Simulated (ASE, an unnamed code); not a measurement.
## Convergence of a linear-scaling basis for CuH2SeO5 (P-1) (72 atoms)

Aim: test how closely localised support functions follow the reference on CuH2SeO5 (P-1) (72 atoms), and at what cost. A setting counts as converged where the r.m.s. difference of forces stays under 1 % of the r.m.s. force.

Program: the unnamed code. Level of theory: Kohn-Sham DFT, PBE+D4, PAW (set soft_2, large core), plane waves. Results are calculated unless marked as measured.

Report form: the programs' logs are mostly left out.

## 1. The starting structure

The cell holds 72 atoms: 8 Cu, 16 H, 8 Se and 40 O. Cell: a = 10.251 Å, b = 11.042 Å, c = 7.464 Å, α = 104.0°, β = 106.5°, γ = 97.2°. It derives from CuH2SeO5 (P-1), repeated 2×2×1. CuH2SeO5, space group P-1, structure from the Crystallography Open Database, 2 x 2 x 1 conventional cells; every coordinate displaced by a Gaussian of 0.02 Å; bonds to H set to neutron lengths (C-H 1.089, N-H 1.015, O-H 0.983, B-H 1.19 Å) where the listed ones are shorter.

Before any run, some limits are plain. The main run has no spin polarisation, so moments on Cu can't form in it, and no Hubbard term.

## 2. Plane-wave single point

The first run uses the default basis; a harder plane-wave run follows as the reference for the support functions.

input.yaml reads:

```yaml
crystal:
  lattice:
    - [10.2506, 0.0, 0.0]
    - [-1.37915, 10.95553, 0.0]
    - [-2.12233, -2.09052, 6.84352]
  atoms:
    - { symbol: Cu, position: [0.99772, 0.24831, 0.99648] }
    - { symbol: Cu, position: [0.2506, 0.00252, 0.50208] }
    - { symbol: H, position: [0.26868, 0.34589, 0.18085] }
    - { symbol: H, position: [0.23287, 0.16097, 0.81582] }
    - { symbol: H, position: [0.19947, 0.2323, 0.2688] }
    - { symbol: H, position: [0.2989, 0.2643, 0.7351] }
    - { symbol: Se, position: [0.03514, 0.43832, 0.73505] }
    - { symbol: Se, position: [0.46679, 0.06627, 0.27089] }
[... 60 atom lines left out ...]
    - { symbol: O, position: [0.63882, 0.59439, 0.349] }
    - { symbol: O, position: [0.86122, 0.90228, 0.65123] }
    - { symbol: O, position: [0.59234, 0.90584, 0.54492] }
    - { symbol: O, position: [0.90899, 0.58873, 0.45759] }
kpoints:
  mp_grid: { grid: [2, 1, 2] }
hamiltonian:
  xc: pbe
  dispersion: d4
  pseudopotentials: { kind: paw, core: large }
scf:
  occupations: { method: gaussian, width: 0.05 }
output:
  forces: true
  stress: true
  populations: true
  dos:
    method: { smearing: { sigma: 0.08 } }
    de: 0.1
    projected: { site_lists: { Cu: [Cu], H: [H], O: [O], Se: [Se] } }
  eigenvalues: true
  write_density: true
  write_potential: true
  volumetric_format: npy
  elf: true
```

Command:

```
$ dft run input.yaml --threads 4 --pin off --max-ram 8192MiB --backend cpu --events-out ev --progress --plain --runs-dir out
```

It took 2 min on 4 threads of Arm Neoverse V1, shared host; peak memory 3.8 GiB.

The program notes that potentials were chosen by core size.

Read from the output:

* free energy: -96538.2890 eV
* free energy per atom: -1340.8096 eV/atom
* SCF cycles: 73
* pressure: 5.722 GPa
* r.m.s. force component: 0.9114 eV/Å
* longest force: 3.315 eV/Å
* Fermi energy: 4.89 eV
* levels partly filled by over 2 per cent: 14
* spilling of the projection: 0.01036

The r.m.s. force component of 0.91 eV/Å sets the scale for the differences below.

## 3. Plane waves at 750 eV (750 eV)

The grid of the support functions holds more waves than the default cutoff, so they are judged against a harder plane-wave run.

input.yaml, the sections that differ from step 2:

```yaml
output:
  forces: true
  eigenvalues: true
basis:
  ecutwfc: "750 eV"
# crystal, kpoints, hamiltonian, scf: as in step 2
```

It took 3.7 min on 4 threads; peak memory 5.8 GiB; 15 min of CPU time.

The program notes that it cut back its work space to fit the memory limit.

Forces differ from the reference by 7.0 meV/Å r.m.s., 0.77 % of their size, within a tolerance of 1 %; the energy by -5.4 meV/atom. It took 3.7 min and 67 cycles; the reference's time can't be set against it, since the two runs asked for unlike analyses.

## 4. Support functions medium

The cell is solved in localised support functions. The level medium gives here a grid of 60×72×48 points and a radius of 3.47 Å. Besides, the program derives a nominal cutoff of 464 eV for this run, against the reference's 750.

This step: Kohn-Sham DFT, PBE+D4, PAW (set soft_2, large core), localised support functions (medium) (unnamed code).

input.yaml, the sections that differ from step 3:

```yaml
scf:
  occupations: { method: gaussian, width: 0.05 }
  eigensolver: { kind: { support_functions: { accuracy: medium } } }
  max_iter: 150
output:
  forces: true
# crystal, kpoints, hamiltonian: as in step 3
# basis: removed
```

It took 7 min on 4 threads; peak memory 3.3 GiB.

The program notes that the band table was not solved further than the SCF left it and it switched symmetry off.

Keys that differ from the reference: basis.ecutwfc removed, support_functions.accuracy = "medium" and scf.max_iter = 150.

Forces differ from the reference by 1.9 meV/Å r.m.s., 0.21 % of their size, well within a tolerance of 1 %; the energy by -1.0 meV/atom. It took 1.9 times the reference's time (shared host, so rough).

## 5. Support functions low

With localised support functions most steps grow linearly with size, though the diagonalisation grows faster unless the density matrix is cut; this run measures error and cost at this size. The level low gives here a grid of 60×60×48 points and a radius of 3.47 Å. Besides, the program derives a nominal cutoff of 420 eV for this run, against the reference's 750.

This step: Kohn-Sham DFT, PBE+D4, PAW (set soft_2, large core), localised support functions (low) (unnamed code).

Edit input.yaml of step 4 so:

```diff
@@ -15,3 +15,3 @@
   occupations: { method: gaussian, width: 0.05 }
-  eigensolver: { kind: { support_functions: { accuracy: medium } } }
+  eigensolver: { kind: { support_functions: { accuracy: low } } }
   max_iter: 150
```

Elapsed: 7.3 min, on 4 threads; peak memory 2.9 GiB.

Keys that differ from the reference: basis.ecutwfc removed, support_functions.accuracy = "low" and scf.max_iter = 150.

Forces differ from the reference by 1.9 meV/Å r.m.s., 0.21 % of their size, well within a tolerance of 1 %; the energy by -0.97 meV/atom. It took 2.0 times the reference's time (shared host, so rough).

## 6. Support functions medium, radius 3.36 Å

The radius confines each support function; a larger one gives more freedom and more work per atom. Besides, the program derives a nominal cutoff of 464 eV for this run, against the reference's 750.

This step: Kohn-Sham DFT, PBE+D4, PAW (set soft_2, large core), localised support functions (medium) (unnamed code).

input.yaml, the sections that differ from step 5:

```yaml
scf:
  occupations: { method: gaussian, width: 0.05 }
  eigensolver: { kind: { support_functions: { accuracy: medium, radius: 3.36 } } }
  max_iter: 150
# crystal, kpoints, hamiltonian, output: as in step 5
```

Wall time 7.5 min (4 threads); peak memory 3.1 GiB; 29 min of CPU time.

Keys that differ from the reference: basis.ecutwfc removed, support_functions.accuracy = "medium", support_functions.radius = 3.36 and scf.max_iter = 150.

Forces differ from the reference by 2.0 meV/Å r.m.s., 0.22 % of their size, well within a tolerance of 1 %; the energy by -1.0 meV/atom. It took 2.0 times the reference's time (shared host, so rough).

## 7. Support functions medium, radius 3.64 Å

input.yaml, the sections that differ from step 6:

```yaml
scf:
  occupations: { method: gaussian, width: 0.05 }
  eigensolver: { kind: { support_functions: { accuracy: medium, radius: 3.64 } } }
  max_iter: 150
# crystal, kpoints, hamiltonian, output: as in step 6
```

The job ended after 8.1 min (4 threads; peak memory 3.6 GiB).

Keys that differ from the reference: basis.ecutwfc removed, support_functions.accuracy = "medium", support_functions.radius = 3.64 and scf.max_iter = 150.

Forces differ from the reference by 1.9 meV/Å r.m.s., 0.20 % of their size, well within a tolerance of 1 %; the energy by -1.0 meV/atom. It took 2.2 times the reference's time (shared host, so rough).

## 8. The ladder side by side

Each row is set against the plane-wave reference (Kohn-Sham DFT, PBE+D4, PAW (set soft_2, large core), plane waves; r.m.s. force component 0.911 eV/Å). Energies are set beside the reference only for runs with its functional, potentials and electron count. Times are for 4 threads of Arm Neoverse V1, shared host. The reference's time includes the DOS, ELF, the stress and grids, which some other runs skip.

| run | Δ force, r.m.s. (meV/Å) | share of r.m.s. force (%) | Δ energy (meV/atom) | cycles | time | host memory (GiB) |
| --- | --- | --- | --- | --- | --- | --- |
| reference | - | - | - | 73 | 2 min | 3.8 |
| plane waves at 750 eV (750 eV) | 7.01 | 0.769 | -5.44 | 67 | 3.7 min | 5.8 |

## 9. Cost against change

Differences are against the run with plane waves at 750 eV (Kohn-Sham DFT, PBE+D4, PAW (set soft_2, large core), plane waves), whose r.m.s. force component is 0.909 eV/Å. Energies are set beside the reference only for runs with its functional, potentials and electron count. Times are for 4 threads of Arm Neoverse V1, shared host.

| run | Δ force, r.m.s. (meV/Å) | share of r.m.s. force (%) | Δ energy (meV/atom) | cycles | time | host memory (GiB) |
| --- | --- | --- | --- | --- | --- | --- |
| reference | - | - | - | 67 | 3.7 min | 5.8 |
| support functions medium | 1.90 | 0.208 | -1.00 | 40 | 7 min | 3.3 |
| support functions low | 1.94 | 0.214 | -0.969 | 48 | 7.3 min | 2.9 |
| support functions medium, radius 3.36 Å | 1.98 | 0.217 | -1.00 | 48 | 7.5 min | 3.1 |
| support functions medium, radius 3.64 Å | 1.85 | 0.204 | -1.00 | 84 | 8.1 min | 3.6 |

## 10. The first run in detail

The first run, on the default basis, asked for the full analyses, so its electronic structure is set out here.

Length of the force by element:

| element | coordination | atoms | mean length of the force (eV/Å) | spread | least | most |
| --- | --- | --- | --- | --- | --- | --- |
| Cu | all | 8 | 0.543 | 0.229 | 0.205 | 0.908 |
| H | all | 16 | 1.08 | 0.770 | 0.264 | 2.99 |
| O | all | 40 | 1.39 | 0.862 | 0.0774 | 3.31 |
| Se | all | 8 | 2.22 | 0.514 | 1.38 | 2.85 |

Löwdin charges by element (they lack the spilled electrons, 0.066 e an atom on average):

| element | coordination | atoms | mean charge (e) | spread | least | most |
| --- | --- | --- | --- | --- | --- | --- |
| Cu | all | 8 | 1.16 | 0.0155 | 1.14 | 1.18 |
| H | all | 16 | 0.402 | 0.0076 | 0.391 | 0.416 |
| O | all | 40 | -0.711 | 0.0254 | -0.739 | -0.658 |
| Se | all | 8 | 2.19 | 0.0106 | 2.17 | 2.20 |

Density of states as counts of states in windows of 1 eV (from the Fermi level), total and the larger projections:

| from (eV) | to (eV) | total | O p | Cu d | O s |
| --- | --- | --- | --- | --- | --- |
| -18 | -12 | 0.0 | 0.0 | 0.0 | 0.0 |
| -12 | -11 | 4.0 | 1.5 | 0.1 | 1.3 |
| -11 | -10 | 12.0 | 4.5 | 0.2 | 4.4 |
| -10 | -9 | 6.6 | 4.6 | 0.1 | 0.1 |
| -9 | -8 | 9.4 | 6.5 | 0.1 | 0.2 |
| -8 | -7 | 25.7 | 15.8 | 0.9 | 2.3 |
| -7 | -6 | 27.2 | 16.8 | 1.6 | 3.1 |
| -6 | -5 | 11.3 | 8.9 | 0.9 | 0.6 |
| -5 | -4 | 33.2 | 26.1 | 4.6 | 0.8 |
| -4 | -3 | 53.9 | 43.9 | 7.5 | 0.7 |
| -3 | -2 | 49.4 | 40.3 | 7.7 | 0.4 |
| -2 | -1 | 55.0 | 18.2 | 35.4 | 0.4 |
| -1 | 0 | 26.3 | 8.4 | 16.6 | 0.6 |
| 0 | 1 | 5.9 | 2.4 | 3.2 | 0.2 |
| 1 | 2 | 0.0 | 0.0 | 0.0 | 0.0 |
| 2 | 3 | 1.5 | 0.4 | 0.0 | 0.2 |
| 3 | 4 | 11.0 | 4.7 | 0.1 | 0.7 |
| 4 | 5 | 3.5 | 1.6 | 0.0 | 0.1 |

The curve was stored every 0.10 eV, coarse against its broadening of 0.08 eV, so these counts are rough.

Between -26 and -18 eV lie 80 more states.

The stored curve holds about 394 of the 456 electrons; the rest, give or take the few that broadening carries across the Fermi level, lie in deeper levels below its range.

The levels nearest the highest filled one (over half full), pooled over k-points and spins:

| level less the highest filled one (eV) | occupation |
| --- | --- |
| -0.0161 | 1.67 |
| -0.0142 | 1.64 |
| -0.0098 | 1.57 |
| -0.009 | 1.56 |
| -0.0028 | 1.45 |
| 0 | 1.40 |
| 0.0409 | 0.525 |
| 0.0615 | 0.223 |
| 0.0712 | 0.135 |
| 0.0762 | 0.102 |
| 0.0793 | 0.085 |
| 0.099 | 0.023 |

Valence density in the ab plane at fractional z = 0.845, with atoms of H and O within 0.2 Å of it. It is the smooth field of the valence electrons, not physical close to the nuclei.

Ten even steps from '0' (0.0 e/Å³) to '9' (6.3 e/Å³), each cell a mean:
```
01100000000000001100000000000
01100000000000001100000000000
01221000000000012320000000000
14882000000000027951000000000
14861000000000026730000000000
01110000011000001100000010000
00000000254100000000001352100
00000001343100000000012442000
00110001110000001110001110000
03772000000000015851000000000
03762000000000025741000000000
01220000000000012210000000000
01100000000000001100000000000
01100000000000001100000000000
01331000000000012320000000000
14982000000000027951000000000
14751000000000026730000000000
01110000011000001100000111000
00000000254100000000001352000
00000001343100000000012342000
00111000110000001110000000000
03783000000000015851000000000
03762000000000025741000000000
01220000000000012210000000000
```
Columns run along a (10.3 Å), rows up along b (11.0 Å). Atoms in or near the plane, at fractional coordinates: H at (0.23, 0.16), O at (0.10, 0.08), O at (0.09, 0.33), H at (0.23, 0.66), O at (0.10, 0.58), O at (0.09, 0.83), H at (0.73, 0.16), O at (0.58, 0.33), H at (0.73, 0.66), O at (0.59, 0.83).

(Part 1 of 2 ends here.)

[Logs are printed without paths, hosts, clocks, repeated set-up lines and the standing remarks that a program may print on its own settings, such as how far it seeks lower states.]

[Hosts, paths, dates, database ids (printed as entryN), source tags and the programs' standing remarks are cut or masked in the printed files.]
